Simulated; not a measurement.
# TlC6OF5: valence-band photoemission, part 3 of 4

Aim: the valence spectrum of TlC6OF5 from He I to hard X-rays, and which orbitals make each feature. Spin–orbit coupling is left out of the bands throughout.

DFT, PBE, plane-wave PAW, default files, scalar-relativistic (the session's first sound run).

So far, gap on the k-mesh (eV): step 2 (self-consistent run, DOS and bands, PBE) 2.47; step 3 (with r²SCAN, r2SCAN) 2.82.

### Step 4. With LDA

This step: DFT, LDA, plane-wave PAW, default files, scalar-relativistic.

The run is repeated with LDA on the same cell, to see how much the levels hang on the functional.

Contents of input.yaml:

```yaml
crystal:
  lattice:
    - [4.1823, 0.0, 0.0]
    - [-0.1356460491, 9.2078009095, 0.0]
    - [-1.9996716648, -2.8772402461, 9.0561951149]
  atoms:
    - { symbol: Tl, position: [0.81076, 0.64578, 0.67223] }
    - { symbol: Tl, position: [0.18924, 0.35422, 0.32777] }
    - { symbol: F, position: [0.8204, 0.9785, 0.1061] }
    - { symbol: F, position: [0.1796, 0.0215, 0.8939] }
    - { symbol: F, position: [0.351, 0.7422, 0.9856] }
    - { symbol: F, position: [0.649, 0.2578, 0.0144] }
    - { symbol: F, position: [0.1928, 0.787, 0.5008] }
    - { symbol: F, position: [0.8072, 0.213, 0.4992] }
    - { symbol: F, position: [0.2939, 0.5323, 0.1223] }
    - { symbol: F, position: [0.7061, 0.4677, 0.8777] }
    - { symbol: F, position: [0.2413, 0.9961, 0.3643] }
    - { symbol: F, position: [0.7587, 0.0039, 0.6357] }
    - { symbol: O, position: [0.7173, 0.547, 0.3846] }
    - { symbol: O, position: [0.2827, 0.453, 0.6154] }
    - { symbol: C, position: [0.977, 0.7737, 0.3736] }
    - { symbol: C, position: [0.023, 0.2263, 0.6264] }
    - { symbol: C, position: [0.5332, 0.6451, 0.1838] }
    - { symbol: C, position: [0.4668, 0.3549, 0.8162] }
    - { symbol: C, position: [0.7927, 0.8725, 0.1738] }
    - { symbol: C, position: [0.2073, 0.1275, 0.8262] }
    - { symbol: C, position: [0.5604, 0.7529, 0.1135] }
    - { symbol: C, position: [0.4396, 0.2471, 0.8865] }
    - { symbol: C, position: [0.004, 0.8812, 0.3047] }
    - { symbol: C, position: [0.996, 0.1188, 0.6953] }
    - { symbol: C, position: [0.7395, 0.6507, 0.3177] }
    - { symbol: C, position: [0.2605, 0.3493, 0.6823] }
kpoints:
  mp_grid: { grid: [6, 4, 4] }
  band_path:
    path:
      - [[0.0, 0.0, 0.0], [0.0, -0.5, 0.0]]
      - [[-0.5, 0.0, 0.0], [0.0, 0.0, 0.0], [0.0, 0.0, -0.5]]
      - [[0.5, 0.5, -0.5], [0.0, 0.0, 0.0], [0.5, 0.0, -0.5]]
      - [[0.0, 0.5, -0.5], [0.0, 0.0, 0.0], [0.5, -0.5, 0.0]]
    npoints: 8
scf:
  occupations: { method: fermi_dirac, width: 0.02 }
  n_extra_bands: 40
hamiltonian:
  xc: lda
  pseudopotentials: { kind: paw }
output:
  forces: true
  stress: true
  dos:
    projected:
      site_lists:
        Tl: [0, 1]
        F: [2, 3, 4, 5, 6, 7, 8, 9, 10, 11]
        O: [12, 13]
        C: [14, 15, 16, 17, 18, 19, 20, 21, 22, 23, 24, 25]
    de: 0.05
    e_range: [-30, 12]
    nscf_kmesh: { grid: [10, 4, 4] }
  fatbands: true
```

Started as:

```sh
dft run input.yaml --threads 4 --pin off --max-ram 8192MiB --backend cpu --events-out ev --progress --plain --runs-dir out
```

Numbers of over 12 decimals in the logs are rounded to 6 here.

Log:

```text
[...]
Crystal: 26 atoms, lattice volume = 348.752 Å³
Basis set: ecut = 420 eV, 6791 PW (Γ)
Bands: 118, of which v1, the nominal top of the filled ones, is band 78 counted from 1 (77 counted from 0)
Symmetry: 2 space group operations
[...]
k-points: 52 of 96
[...]
SCF iter   1: F=—  HF=-34244.390499 eV  |F-HF|=—  |Δ(HF+E_count)|=         —  Δρ=1.33e-2  dr2=4.57e-1  ethr=1.77e-3  ⟨swp⟩=6.2  Hψ=25292  notcnv=0  defer=375
[...]
SCF iter   9: F=-34244.245647 eV  HF=-34244.245647 eV  |F-HF|=1.46e-8  |Δ(HF+E_count)|=   1.67e-7  Δρ=5.34e-6  dr2=7.77e-8  ethr=6.41e-11  ⟨swp⟩=13.6  Hψ=33732  notcnv=0
SCF 1 converged in 9 iterations: F = -34244.245647 eV  dr2 = 7.77e-8
[...]
SCF converged after 9 iterations
Free energy (F): -34244.245647 eV
[...]
Internal energy: -34244.245647 eV  (E = F + TS)
E sigma→0 (E₀):  -34244.245647 eV
Fermi energy:    4.391924 eV
[...]
--- Forces (eV/Å), atoms counted from 1 ---
  atom   1  Tl     0.03965125    -0.17129785    -0.20551806
  atom   2  Tl    -0.03965125     0.17129785     0.20551806
  atom   3  F     -0.15074269    -0.57938591     0.29562109
  atom   4  F      0.15074269     0.57938591    -0.29562109
  atom   5  F      0.17455835    -0.09822468     0.30397487
  atom   6  F     -0.17455835     0.09822468    -0.30397487
  atom   7  F     -0.12171348    -0.06719555    -0.06974128
  atom   8  F      0.12171348     0.06719555     0.06974128
  atom   9  F      0.17117350     0.11870248     0.07688519
  atom  10  F     -0.17117350    -0.11870248    -0.07688519
  atom  11  F     -0.44045970    -0.42058372    -0.24966713
  atom  12  F      0.44045970     0.42058372     0.24966713
  atom  13  O      0.02994068     0.04190822     0.03953493
  atom  14  O     -0.02994068    -0.04190822    -0.03953493
  atom  15  C      0.24767925    -0.43500379     0.70591070
  atom  16  C     -0.24767925     0.43500379    -0.70591070
  atom  17  C     -0.41475262    -0.30069991    -0.20733929
  atom  18  C      0.41475262     0.30069991     0.20733929
  atom  19  C      0.52993634     1.27846960    -0.46375220
  atom  20  C     -0.52993634    -1.27846960     0.46375220
  atom  21  C     -0.84377189    -0.16573289    -1.00146718
  atom  22  C      0.84377189     0.16573289     1.00146718
  atom  23  C      0.82681025     1.00551488     0.42759801
  atom  24  C     -0.82681025    -1.00551488    -0.42759801
  atom  25  C     -0.06415089    -0.54362387     0.26689345
  atom  26  C      0.06415089     0.54362387    -0.26689345
  max |Σ_I F_I| component: 0.00e0 eV/Å
--- Stress (GPa, compression-positive) ---
       -1.076102       0.049627       0.641184
        0.049627      -0.668245      -0.400807
        0.641184      -0.400807      -0.240520
  P = ⅓ Tr σ = -0.6616 GPa (-6.616 kbar)
--- Band table (eV; the first three rows and the last of 52) ---
  k-point 0: bands = [... 74 lower, 2.1217, 2.2284, 3.0016, 3.2038, 6.1430, 6.5182, 6.8534, 6.9557, ... 36 higher]
  k-point 1: bands = [... 74 lower, 2.0888, 2.2368, 3.0126, 3.1984, 6.0207, 6.5183, 6.7008, 6.8937, ... 36 higher]
  k-point 2: bands = [... 74 lower, 2.0191, 2.2451, 3.0239, 3.1927, 5.9297, 6.3648, 6.7911, 6.8365, ... 36 higher]
  k-point 51: bands = [... 74 lower, 2.5820, 2.5960, 3.0791, 3.1509, 6.2785, 6.5439, 7.2762, 7.4570, ... 36 higher]
```

It took 1.8 min on 4 threads of AMD EPYC 7B13 (Zen 3), shared host; peak memory 2.2 GiB.

This step gave:

* free energy: -34244.2456 eV
* Fermi energy: 4.392 eV
* pressure: -0.6616 GPa
* gap on the k-mesh: 2.235 eV
* gap on the path: 2.235 eV
* least direct gap on the path: 2.321 eV

The electronic bands at the labelled points (eV, zero at the valence-band maximum; v1 is the highest filled band, c1 the lowest empty one):

```csv
point,v4,v3,v2,v1,c1,c2,c3,c4
Γ,-1.14,-1.03,-0.26,-0.06,2.88,3.26,3.59,3.69
halfway,-1.17,-1.01,-0.23,-0.08,2.63,3.31,3.54,3.67
X,-1.25,-0.99,-0.20,-0.12,2.47,3.15,3.61,3.78
jump to Y,-0.70,-0.65,-0.25,0.00,3.17,3.24,4.03,4.12
halfway,-1.01,-0.89,-0.28,-0.06,3.26,3.63,3.89,3.94
Γ,-1.14,-1.03,-0.26,-0.06,2.88,3.26,3.59,3.69
halfway,-1.17,-1.02,-0.25,-0.06,2.76,3.26,3.44,3.63
Z,-1.24,-1.01,-0.24,-0.07,2.67,3.10,3.53,3.58
jump to R2,-0.68,-0.66,-0.18,-0.11,3.02,3.28,4.02,4.20
halfway,-1.01,-0.88,-0.22,-0.11,3.14,3.60,3.89,3.90
Γ,-1.14,-1.03,-0.26,-0.06,2.88,3.26,3.59,3.69
halfway,-1.04,-0.85,-0.26,-0.08,3.19,3.77,3.89,3.96
T2,-0.73,-0.64,-0.17,-0.07,2.94,3.36,3.98,4.13
jump to U2,-1.13,-0.95,-0.22,-0.09,2.23,2.78,3.62,3.81
halfway,-1.14,-0.99,-0.22,-0.09,2.43,3.09,3.64,3.78
Γ,-1.14,-1.03,-0.26,-0.06,2.88,3.26,3.59,3.69
halfway,-1.04,-0.85,-0.28,-0.08,3.09,3.66,3.90,3.94
V2,-0.76,-0.58,-0.22,-0.07,3.19,3.28,4.06,4.12
```

Of the projections kept (Tl s, Tl p, Tl d, F s, F p, O s, O p, C s, C p, not projected), the largest for each band there; the rest of the weight can lie on other orbitals:

```csv
point,v4,v3,v2,v1,c1,c2,c3,c4
Γ,C p 0.67,O p 0.63,C p 0.58,C p 0.52,C p 0.27,Tl p 0.73,C p 0.47,C p 0.47
X,C p 0.69,O p 0.62,C p 0.58,C p 0.52,Tl p 0.47,Tl p 0.37,C p 0.67,C p 0.83
Y,C p 0.70,C p 0.72,C p 0.60,C p 0.49,Tl p 0.65,Tl p 0.72,C p 0.50,C p 0.34
Γ,C p 0.67,O p 0.63,C p 0.58,C p 0.52,C p 0.27,Tl p 0.73,C p 0.47,C p 0.47
Z,C p 0.68,O p 0.64,C p 0.58,C p 0.51,Tl p 0.43,C p 0.24,Tl p 0.62,Tl p 0.43
R2,C p 0.71,C p 0.71,C p 0.59,C p 0.49,Tl p 0.60,Tl p 0.75,C p 0.76,C p 0.29
```

The DOS has structure finer than the step of the table below, so its rows give means over 2 eV, whole bins alone (the curve runs from -27.8 to 11.7 eV). Peaks (eV: height): total -25.9: 40, -20.0: 40, -16.9: 40, -9.9: 121; F 2p -5.8: 19.9, -5.4: 19.7, -5.1: 23.6, -4.7: 17.2; C 2p -16.9: 14.9, -13.5: 13.4, -9.4: 16.8, 8.5: 15.1; Tl 5d -9.9: 112; O 2p -5.9: 4.75, -1.8: 5.58, -1.0: 9.85, -0.1: 5.71.

The DOS by E, zero at the valence-band maximum; means over each step; 7 of 10 lines; values in states/eV/cell:

```csv
E (eV),total,F 2p,C 2p,Tl 5d,O 2p,Tl 6s,C 2s
-26,10.0,0.270,1.13,2.3e-4,0.00200,0.00118,0.829
-24,0,0,0,0,0,0,0
-22,0,0,0,0,0,0,0
-20,2.00,0.00344,0.290,0.00361,0.104,0.00556,0.404
-18,0,0,0,0,0,0,0
-16,2.00,0.0592,0.745,4.7e-4,1.9e-5,3.3e-4,0.988
-14,4.00,0.510,1.21,0.00424,0.0147,0.00243,1.75
-12,2.56,0.889,0.938,0.0282,0.0241,0.00131,0.379
-10,15.9,2.66,2.48,9.78,0.159,0.0148,0.280
-8,10.3,5.96,3.38,0.0910,0.182,0.0784,0.174
-6,13.0,9.66,1.59,0.0488,0.990,0.279,0.112
-4,10.1,5.49,2.07,0.0247,1.06,1.04,0.209
-2,4.44,0.845,1.52,0.0137,1.42,0.352,0.0473
0,3.60,0.545,1.91,0.00360,0.842,0.129,0.0136
2,0.503,0.0492,0.0993,0,0.00705,0.00404,0.0498
4,9.01,0.698,3.98,0.00275,0.277,0.0508,0.375
6,4.61,0.395,1.30,0.00146,0.149,0.0320,0.155
8,7.31,0.574,3.13,4.5e-4,0.133,0.00298,0.361
10,9.73,0.474,0.968,2.4e-4,0.0864,0.00214,1.09
```

This run's widths, added to any smearing of the DOS itself: Gaussian 0.15 eV, Lorentzian 0.2 eV. The intensity by binding energy, zero at the valence-band maximum; values in % of the maximum within 13 eV:

```csv
binding energy (eV),21.2 eV,40.8 eV,150 eV,1486.7 eV,5414.7 eV
-1,1.39,0.137,0.717,0.0285,0.0244
0,36.4,2.89,13.8,0.267,0.208
1,57.9,4.91,25.6,0.680,0.739
2,20.0,1.94,10.6,0.333,0.341
3,17.8,1.72,11.5,0.653,0.899
4,66.1,7.40,53.7,1.01,0.533
5,81.2,10.4,80.5,1.56,0.886
6,81.9,10.4,78.3,1.72,0.779
7,63.8,7.23,50.0,1.23,0.812
8,84.9,9.41,64.4,1.86,0.997
9,-,9.04,53.0,4.31,3.44
10,-,66.0,66.4,65.9,65.9
11,-,8.50,55.1,4.10,2.80
12,-,0.591,2.39,0.428,0.378
13,-,0.516,3.46,0.352,0.246
14,-,1.86,17.6,1.20,0.590
15,-,0.159,0.995,0.112,0.0829
16,-,0.139,0.946,0.0974,0.0665
17,-,2.14,19.0,1.31,0.602
18,-,0.0880,0.705,0.0728,0.0467
19,-,0.0832,0.944,0.101,0.0593
20,-,2.54,43.0,4.19,2.10
21,-,0.0640,0.854,0.0940,0.0535
22,-,0.0377,0.506,0.0629,0.0374
23,-,0.0363,0.629,0.0824,0.0472
24,-,0.0525,1.27,0.170,0.0928
25,-,0.214,6.86,0.923,0.489
26,-,3.29,107,14.3,7.50
27,-,0.128,3.91,0.519,0.275
```

Maxima picked by a test of local sharpness, so broad peaks and shoulders can be missing; peaks within 0.45 eV of a curve's cut are left out. Valence peaks, by row, the first 40 of 49 rows:

```csv
photon energy (eV),binding energy (eV),height (% of the maximum within 13 eV),main shell,its share (%)
21.2,8.016,85.76,F 2p,53.57
21.2,7.716,89.1,F 2p,50.77
21.2,6.916,67.11,F 2p,54.62
21.2,6.466,67.33,F 2p,63.15
21.2,5.866,93.14,F 2p,71.43
21.2,5.316,79.42,F 2p,86.86
21.2,5.066,85.07,F 2p,79.97
21.2,4.616,100,F 2p,60.55
21.2,4.016,67.06,F 2p,60.2
21.2,3.216,22.55,C 2p,41.89
21.2,2.716,40.08,C 2p,46.36
21.2,1.816,34.11,O 2p,73.35
21.2,1.016,58.86,C 2p,46.69
21.2,0.1657,56.63,C 2p,59.09
40.8,13.52,4.13,C 2p,35.43
40.8,11.02,8.655,F 2p,43.59
40.8,9.866,100,Tl 5d,96.48
40.8,8.966,9.523,F 2p,57.26
40.8,8.066,9.525,F 2p,69.47
40.8,7.716,9.585,F 2p,67.5
40.8,5.866,11.94,F 2p,78.89
40.8,5.316,10.69,F 2p,91.28
40.8,5.066,11.06,F 2p,87
40.8,4.616,11.67,F 2p,73.4
40.8,4.016,7.52,F 2p,75.95
40.8,1.016,5.008,O 2p,45.66
40.8,0.1657,4.436,C 2p,40.64
150,26.17,122.8,F 2s,88.34
150,25.82,119.4,F 2s,91.17
150,19.97,45.87,O 2s,74.11
150,11.07,57.57,F 2p,56.42
150,9.866,100,Tl 5d,74.14
150,8.966,58.05,F 2p,78.53
150,8.066,65.43,F 2p,84.54
150,7.716,63.62,F 2p,85.01
150,6.916,52.77,F 2p,82.6
150,5.816,91.37,F 2p,88.35
150,5.316,86.1,F 2p,94.75
150,5.066,87.19,F 2p,92.27
150,4.666,85.59,F 2p,85.14
```

Spectra as before, but with a recipe of its own (widths, and in some runs the light), which changes peak heights and what is resolved: Gaussian 0.15 eV, Lorentzian 0.2 eV plus 0 times the binding energy, unpolarised light, analyser at 54.7°, Fermi edge at 300 K; some photon energies differ too.

The two runs compared:

```csv
quantity,this run,base run,difference
gap on the path (eV),2.2347,2.4694,-0.235
least direct gap on the path (eV),2.3209,2.5543,-0.233
gap on the k-mesh (eV),2.2347,2.4694,-0.235
```

The two runs differ clearly in the gap on the path: 2.23 eV against 2.47 eV.

At this level the gap is 2.23 eV on the path.

### Step 5. A coarser DOS mesh

This step: DFT, PBE, plane-wave PAW, default files, scalar-relativistic.

A coarser mesh is cheaper; this run shows what it does to the DOS. The DOS is also smeared by Gaussians here, in place of tetrahedra.

Edit input.yaml of step 4 so:

```diff
@@ -34,9 +34,2 @@
   mp_grid: { grid: [6, 4, 4] }
-  band_path:
-    path:
-      - [[0.0, 0.0, 0.0], [0.0, -0.5, 0.0]]
-      - [[-0.5, 0.0, 0.0], [0.0, 0.0, 0.0], [0.0, 0.0, -0.5]]
-      - [[0.5, 0.5, -0.5], [0.0, 0.0, 0.0], [0.5, 0.0, -0.5]]
-      - [[0.0, 0.5, -0.5], [0.0, 0.0, 0.0], [0.5, -0.5, 0.0]]
-    npoints: 8
 scf:
@@ -45,3 +38,3 @@
 hamiltonian:
-  xc: lda
+  xc: pbe
   pseudopotentials: { kind: paw }
@@ -59,3 +52,3 @@
     e_range: [-30, 12]
-    nscf_kmesh: { grid: [10, 4, 4] }
-  fatbands: true
+    nscf_kmesh: { grid: [4, 1, 1] }
+    method: { smearing: { sigma: 0.1, scheme: gaussian } }
```

Log:

```text
[...]
Crystal: 26 atoms, lattice volume = 348.752 Å³
Basis set: ecut = 420 eV, 6791 PW (Γ), exchange–correlation on 60×128×144 points (8 copies of the dense FFT grid, shifted against one another)
Bands: 118, of which v1, the nominal top of the filled ones, is band 78 counted from 1 (77 counted from 0)
Symmetry: 2 space group operations
[...]
k-points: 52 of 96
[...]
SCF iter   1: F=—  HF=-35106.321584 eV  |F-HF|=—  |Δ(HF+E_count)|=         —  Δρ=6.35e-3  dr2=1.34e-1  ethr=1.77e-3  ⟨swp⟩=6.2  Hψ=25502  notcnv=0  defer=338
[...]
SCF iter   9: F=-35106.293722 eV  HF=-35106.293722 eV  |F-HF|=8.54e-9  |Δ(HF+E_count)|=   6.44e-8  Δρ=1.96e-6  dr2=1.35e-8  ethr=6.41e-11  ⟨swp⟩=12.5  Hψ=32691  notcnv=0
SCF 1 converged in 9 iterations: F = -35106.293722 eV  dr2 = 1.35e-8
[...]
SCF converged after 9 iterations
Free energy (F): -35106.293722 eV
[...]
Internal energy: -35106.293722 eV  (E = F + TS)
E sigma→0 (E₀):  -35106.293722 eV
Fermi energy:    4.865872 eV
[...]
--- Forces (eV/Å), atoms counted from 1 ---
  atom   1  Tl     0.00180744     0.09867903     0.13143752
  atom   2  Tl    -0.00180744    -0.09867903    -0.13143752
  atom   3  F     -0.01988364     0.14633823    -0.08210140
  atom   4  F      0.01988364    -0.14633823     0.08210140
  atom   5  F     -0.18810918     0.08448066    -0.39260084
  atom   6  F      0.18810918    -0.08448066     0.39260084
  atom   7  F      0.27822507    -0.18893275     0.58789865
  atom   8  F     -0.27822507     0.18893275    -0.58789865
  atom   9  F     -0.33543110    -0.34316449    -0.27593791
  atom  10  F      0.33543110     0.34316449     0.27593791
  atom  11  F      0.06349905     0.08256999     0.02637587
  atom  12  F     -0.06349905    -0.08256999    -0.02637587
  atom  13  O     -0.04755610    -0.36087310     0.21431931
  atom  14  O      0.04755610     0.36087310    -0.21431931
  atom  15  C      0.05411438    -0.35205360     0.39072277
  atom  16  C     -0.05411438     0.35205360    -0.39072277
  atom  17  C     -0.15794043    -0.07083063    -0.07678235
  atom  18  C      0.15794043     0.07083063     0.07678235
  atom  19  C      0.45227781     0.99045060    -0.30343294
  atom  20  C     -0.45227781    -0.99045060     0.30343294
  atom  21  C     -0.66626426    -0.23912369    -0.71968465
  atom  22  C      0.66626426     0.23912369     0.71968465
  atom  23  C      0.60222091     0.80707163     0.30799261
  atom  24  C     -0.60222091    -0.80707163    -0.30799261
  atom  25  C     -0.03637903    -0.37227993     0.17832727
  atom  26  C      0.03637903     0.37227993    -0.17832727
  max |Σ_I F_I| component: 0.00e0 eV/Å
--- Stress (GPa, compression-positive) ---
        4.183747       1.455089       2.244947
        1.455091       6.147445      -1.303751
        2.244947      -1.303753       6.432917
  P = ⅓ Tr σ = 5.5880 GPa (55.880 kbar)
--- Band table (eV; the first three rows and the last of 52) ---
  k-point 0: bands = [... 74 lower, 2.4648, 2.5941, 3.3566, 3.5589, 6.6898, 7.1108, 7.3162, 7.4626, ... 36 higher]
  k-point 1: bands = [... 74 lower, 2.4331, 2.6033, 3.3665, 3.5543, 6.5831, 7.0673, 7.2590, 7.3469, ... 36 higher]
  k-point 2: bands = [... 74 lower, 2.3660, 2.6124, 3.3766, 3.5493, 6.4998, 6.9015, 7.3211, 7.3591, ... 36 higher]
  k-point 51: bands = [... 74 lower, 2.9130, 2.9257, 3.4281, 3.5122, 6.7900, 7.0806, 7.6945, 7.8851, ... 36 higher]
```

The job ended after 36 s (4 threads; peak memory 2.1 GiB).

Numbers from this step:

```
free energy       : -35106.2937 eV
Fermi energy      : 4.866 eV
pressure          : 5.588 GPa
gap on the k-mesh : 2.469 eV
```

The DOS has structure finer than the step of the table below, so its rows give means over 2 eV, whole bins alone (the curve runs from -28.4 to 12.0 eV). Peaks (eV: height): total -26.5: 31.8, -9.9: 78.7, -9.4: 22.1, -4.4: 23.2; F 2p -5.7: 14.2, -5.3: 15.9, -5.1: 16.3, -4.7: 13.7; C 2p -11.1: 8.11, -9.4: 12.3, 4.2: 11.2, 8.5: 12.1; Tl 5d -9.9: 75.0; O 2p -5.9: 3.40, -4.4: 3.36, -1.8: 5.34, -1.0: 5.26.

DOS against E, zero at the valence-band maximum; means over each step; 7 of 10 lines; values in states/eV/cell:

```csv
E (eV),total,F 2p,C 2p,Tl 5d,O 2p,Tl 6s,C 2s
-26,10.00,0.246,1.09,2.1e-4,0.00181,0.00120,0.803
-24,0,0,0,0,0,0,0
-22,0,0,0,0,0,0,0
-20,2.00,0.00345,0.281,0.00343,0.0978,0.00540,0.404
-18,1.67,0.0524,0.601,3.8e-4,4.1e-5,2.7e-4,0.838
-16,0.331,0.0104,0.119,7.9e-5,8.0e-6,4.4e-5,0.167
-14,4.00,0.492,1.20,0.00387,0.0155,0.00181,1.79
-12,3.43,1.12,1.29,0.0490,0.0398,0.00163,0.524
-10,15.3,2.56,2.19,9.79,0.141,0.0153,0.182
-8,9.80,5.64,3.26,0.0683,0.175,0.0658,0.159
-6,13.3,9.97,1.64,0.0424,0.951,0.232,0.111
-4,10.1,5.45,2.07,0.0231,1.11,1.05,0.205
-2,4.44,0.818,1.53,0.0130,1.42,0.385,0.0462
0,3.64,0.542,1.90,0.00341,0.871,0.148,0.0143
2,0.0566,0.00864,0.0162,0,0.00146,5.6e-4,0.0113
4,9.00,0.730,4.08,0.00251,0.258,0.0475,0.420
6,4.82,0.379,1.22,0.00158,0.156,0.0369,0.139
8,7.19,0.632,3.24,3.8e-4,0.142,0.00398,0.420
10,8.88,0.450,0.910,2.0e-4,0.0821,0.00160,1.13
```

[end of part 3 of 4]

[Logs are printed without paths, hosts, clocks, repeated set-up lines and the standing remarks that a program may print on its own settings, such as how far it seeks lower states.]

[Hosts, paths, dates, database ids (printed as entryN), source tags and the programs' standing remarks are cut or masked in the printed files.]

[Maps of the electrostatic potential energy from the program leave out the sawtooth potential of an applied field or a dipole correction, so their vacuum need not be flat; work functions include it.]

[Peak lists hold at most the 14 tallest peaks of each spectrum; further lines can be left out.]
